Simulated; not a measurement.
# Generalised stacking fault on (110) of BePd (80 atoms): cost and accuracy of settings, part 3 of 3

One fixed geometry of generalised stacking fault on (110) of BePd (80 atoms) is solved on a ladder of settings. A setting counts as converged where the r.m.s. difference of forces stays under 1 % of the r.m.s. force.

Kohn-Sham DFT, PBE, PAW (set soft_2), plane waves.

The cell: 40 Be and 40 Pd. The cell is under 6 Å thick along one periodic direction. The host structure and its lattice constant were typed by rule, without a check against the phase diagram.

So far. Step 7 (Cutoff 200 eV): Forces differ from the reference by 98 meV/Å r.m.s., 32 % of their size, far over a tolerance of 1 %; the energy by +6107 meV/atom and the pressure by -0.25 GPa. The setting is coarser than the default on purpose.

**9. What the reference run shows (continued)**

Valence density in the ca plane at fractional y = 0.000, with atoms of Be and Pd within 0.2 Å of it. It is the smooth field of the valence electrons, not physical close to the nuclei.

Values in units of 1e0 e/Å³, 8 rows by 16 columns, each cell a mean:
```
0.2 0.4 0.4 0.2 0.2 0.3 0.4 0.2 0.2 0.9 2.1 0.3 0.2 2.8 7.3 0.4
0.2 3.7 4.9 0.3 0.2 1.0 1.3 0.2 0.2 0.3 0.3 0.2 0.2 0.4 0.7 0.3
0.3 4.8 7.9 0.3 0.2 5.2 8.0 0.3 0.2 2.2 3.7 0.3 0.2 0.5 0.7 0.2
0.2 0.6 1.2 0.3 0.2 2.6 5.1 0.3 0.2 4.5 9.4 0.4 0.2 3.5 7.7 0.4
0.2 0.4 0.4 0.2 0.2 0.3 0.4 0.2 0.2 1.0 2.4 0.3 0.2 2.7 7.5 0.5
0.3 4.0 4.8 0.3 0.2 1.0 1.3 0.2 0.2 0.3 0.4 0.2 0.2 0.3 0.7 0.3
0.3 5.0 7.5 0.3 0.2 4.9 8.2 0.4 0.2 2.3 3.9 0.3 0.2 0.6 0.8 0.2
0.2 0.7 1.2 0.3 0.2 2.5 5.3 0.4 0.2 4.6 9.3 0.4 0.2 3.6 7.5 0.4
```
Columns run along c (16.0 Å, from fractional 0.00 to 0.80 of the cell), rows up along a (5.6 Å). Atoms in or near the plane, at fractional coordinates: Pd at (0.10, 0.21), Be at (0.00, 0.12), Pd at (0.10, 0.71), Be at (0.20, 0.93), Pd at (0.30, 0.14), Be at (0.20, 0.42), Pd at (0.30, 0.64), Be at (0.40, 0.85), Pd at (0.50, 0.06), Be at (0.40, 0.35), Pd at (0.50, 0.56), Be at (0.60, 0.78), Pd at (0.70, 0.99), Be at (0.60, 0.27) and more.

Forces differ by site in this geometry: Be atoms with 13 neighbours bear 1.4 eV/Å on average, against 0.095 eV/Å for those with 14.

**10. Structure statistics**

These statistics describe the geometry on which the runs were made.

Density 8.61 g/cm³, 11.13 Å³ an atom.

g(r), total and by pair (bins of 0.1 Å):

```
r (Å)  total  Be-Be  Be-Pd  Pd-Pd
 1.95   0.00   0.00   0.00   0.00
 2.05   0.10   0.00   0.21   0.00
 2.15   0.29   0.00   0.59   0.00
 2.25   0.00   0.00   0.00   0.00
 2.35   0.04   0.00   0.08   0.00
 2.45  11.30   0.00  22.70   0.00
 2.55   0.00   0.00   0.00   0.00
 2.65   0.00   0.00   0.00   0.00
 2.75   1.12   2.65   0.00   1.84
 2.85   5.40  10.20   0.16  11.10
 2.95   0.36   0.52   0.26   0.41
 3.05   0.00   0.00   0.00   0.00
 3.15   0.00   0.00   0.00   0.00
 3.25   0.00   0.00   0.00   0.00
 3.35   0.00   0.00   0.00   0.00
 3.45   0.07   0.15   0.00   0.15
 3.55   0.21   0.43   0.00   0.43
 3.65   0.00   0.00   0.00   0.00
 3.75   0.00   0.00   0.00   0.00
 3.85   0.00   0.00   0.00   0.00
 3.95   5.89  11.80   0.00  11.80
 4.05   0.49   0.76   0.22   0.76
 4.15   0.00   0.00   0.00   0.00
 4.25   0.00   0.00   0.00   0.00
 4.35   0.00   0.00   0.00   0.00
 4.45   0.34   0.27   0.38   0.35
 4.55   0.53   0.43   0.67   0.35
 4.65   8.60   0.00  17.20   0.00
 4.75   0.02   0.00   0.04   0.00
 4.85   2.65   5.23   0.06   5.26
 4.95   0.47   0.15   0.82   0.11
 5.05   0.00   0.00   0.00   0.00
 5.15   0.00   0.00   0.00   0.00
 5.25   0.02   0.00   0.02   0.03
 5.35   0.17   0.25   0.11   0.22
 5.45   0.00   0.00   0.00   0.00
 5.55   0.05   0.09   0.00   0.11
 5.65   2.05   3.43   0.66   3.46
 5.75   0.01   0.05   0.00   0.00
 5.85   0.00   0.00   0.00   0.00
 5.95   0.08   0.10   0.05   0.12
 6.05   0.30   0.29   0.33   0.27
 6.15   4.77   0.00   9.54   0.00
 6.25   3.60   7.00   0.01   7.40
```

Bonds by pair of elements; cutoffs follow the first minimum of g(r), held within bounds set by covalent radii, and pairs that aren't listed don't count as bonded (cutoffs were set anew for this text, so counts can differ from the run's own analysis):

```
pair A-B  cutoff (Å)  bonds  mean length (Å)  spread (Å)  shortest (Å)  B about A  A about B
   Be-Be        2.98    120             2.82       0.027          2.77          6          6
   Be-Pd        2.72    312             2.43       0.053          2.08        7.8        7.8
   Pd-Pd        3.16    120             2.82       0.025          2.78          6          6
```

How many atoms have how many bonded neighbours:

```
element  mean  13  14
     Be  13.8   8  32
     Pd  13.8   8  32
```

Bond length by coordination (bonds to H left out):

```
element  coordination  atoms  mean bond length (Å)
     Be            13      8                   2.6
     Be            14     32                  2.60
     Pd            13      8                  2.60
     Pd            14     32                  2.60
```

With the cutoffs above, 80 % of Be atoms have 14 and 80 % of Pd atoms have 14 bonded neighbours.

The surroundings of Be3, which bears the longest force, nearest first, numbered as they follow in the input and with coordinates relative to it.

```
atom      x      y      z  distance (Å)  bonds     Fx     Fy  Fz (eV/Å)
 Be3   0.00   0.00   0.00          0.00     13  -0.71   0.10      -1.48
 Pd2   0.71   0.01   1.95          2.08     13   0.60  -0.03       0.93
Pd78  -1.40  -1.97  -0.01          2.41     13  -0.66  -0.04      -0.84
Pd80   1.40  -1.98  -0.04          2.43     13  -0.36   0.10      -0.46
Pd64   1.39   0.01  -2.00          2.44     14   0.28   0.07      -0.13
Pd74  -1.41   2.00  -0.03          2.45     13  -0.44   0.08      -0.60
Pd76   1.42   2.00  -0.02          2.46     13  -0.61   0.02      -0.62
Pd62  -1.40   0.02  -2.02          2.46     14  -0.18  -0.02       0.02
 Be1  -2.80   0.02  -0.03          2.80     13  -0.63  -0.04      -1.15
Be79   0.02  -1.96  -2.03          2.82     14  -0.23  -0.08       0.01
 Be1   2.83   0.02  -0.03          2.83     13  -0.63  -0.04      -1.15
Be75   0.01   2.00  -2.01          2.84     14  -0.11   0.01      -0.01
Be17  -0.70  -1.97   1.98          2.87     13   0.61  -0.01       1.25
 Pd4  -2.11   0.01   1.98          2.89     13   0.49   0.05       0.58
 Be9  -0.72   2.00   1.96          2.89     13   0.68   0.05       1.27
```

The column of bonds counts only the pairs Be-Be within 2.98 Å, Be-Pd within 2.72 Å, Pd-Pd within 3.16 Å; other neighbours, such as metal atoms beside each other in a compound, aren't counted, and periodic images can show an atom twice.

**11. Summary of results**

```json
{"free energy per atom": "-3533.3534 eV/atom", "density": "8.611 g/cm³", "pressure": "4.203 GPa", "r.m.s. force component": "0.3073 eV/Å", "wall time of the 6 DFT runs": "12 min"}
```

**Reading.** No finished run tests a higher cutoff or a denser k-mesh on its own, so convergence there is open, and in a cell without a clear gap sampling can be the largest error. Of the numerical variants, support functions low (0.20 %) and cutoff 350 eV (0.26 %) stay within 1 % of the reference; cutoff 200 eV (32 %) and Γ point alone (58 %) lie over 1 %. The change to functional RPBE moves the forces by 6.7 meV/Å r.m.s. (2.2 %). At 80 atoms the run with support functions low takes roughly 1.4 times the time of plane waves (whose run also made extra analyses, so the like-for-like ratio is larger), in 14 SCF cycles against 9. Differences between support functions and plane waves include what basis error the plane-wave run still has.

32 levels are partly filled, by over 2 % (on the run's k-points), as in a metal. Forces differ by site in this geometry: Be atoms with 13 neighbours bear 1.4 eV/Å on average, against 0.095 eV/Å for those with 14. With the cutoffs above, 80 % of Be atoms have 14 and 80 % of Pd atoms have 14 bonded neighbours.

What to keep in mind: The geometry was built by rule, was displaced at random and isn't relaxed at this level: its force components are 0.31 eV/Å r.m.s. The stress is far from hydrostatic: its diagonal is 4.4, 2.6, 5.6 GPa, compression counted positive. The pressure of 4.2 GPa says that the cell would expand at this level of theory.

Wall times in the study that this comes from, which may hold more runs than are used here (BePd, 80 atoms), all on 4 threads of Intel Xeon Platinum 8259CL at 2.50GHz (Skylake/Cascade Lake), shared host:

| run | level | k-mesh | cutoff | wall time |
| --- | --- | --- | --- | --- |
| SCF and DOS | PBE | 4×3×1 | 420 eV | 2.7 min |
| SCF | PBE, low-accuracy support functions | 4×3×1 | 420 eV | 3.8 min |
| SCF and DOS | RPBE | 4×3×1 | 420 eV | 2.4 min |
| SCF and DOS (altered settings) | PBE | 1×1×1 | 420 eV | 12 s |
| SCF and DOS | PBE | 4×3×1 | 350 eV | 1.9 min |
| SCF and DOS (altered settings) | PBE | 4×3×1 | 200 eV | 68 s |

[Logs are printed without paths, hosts, clocks, repeated set-up lines and the standing remarks that a program may print on its own settings, such as how far it seeks lower states.]

[Hosts, paths, dates, database ids (printed as entryN), source tags and the programs' standing remarks are cut or masked in the printed files.]
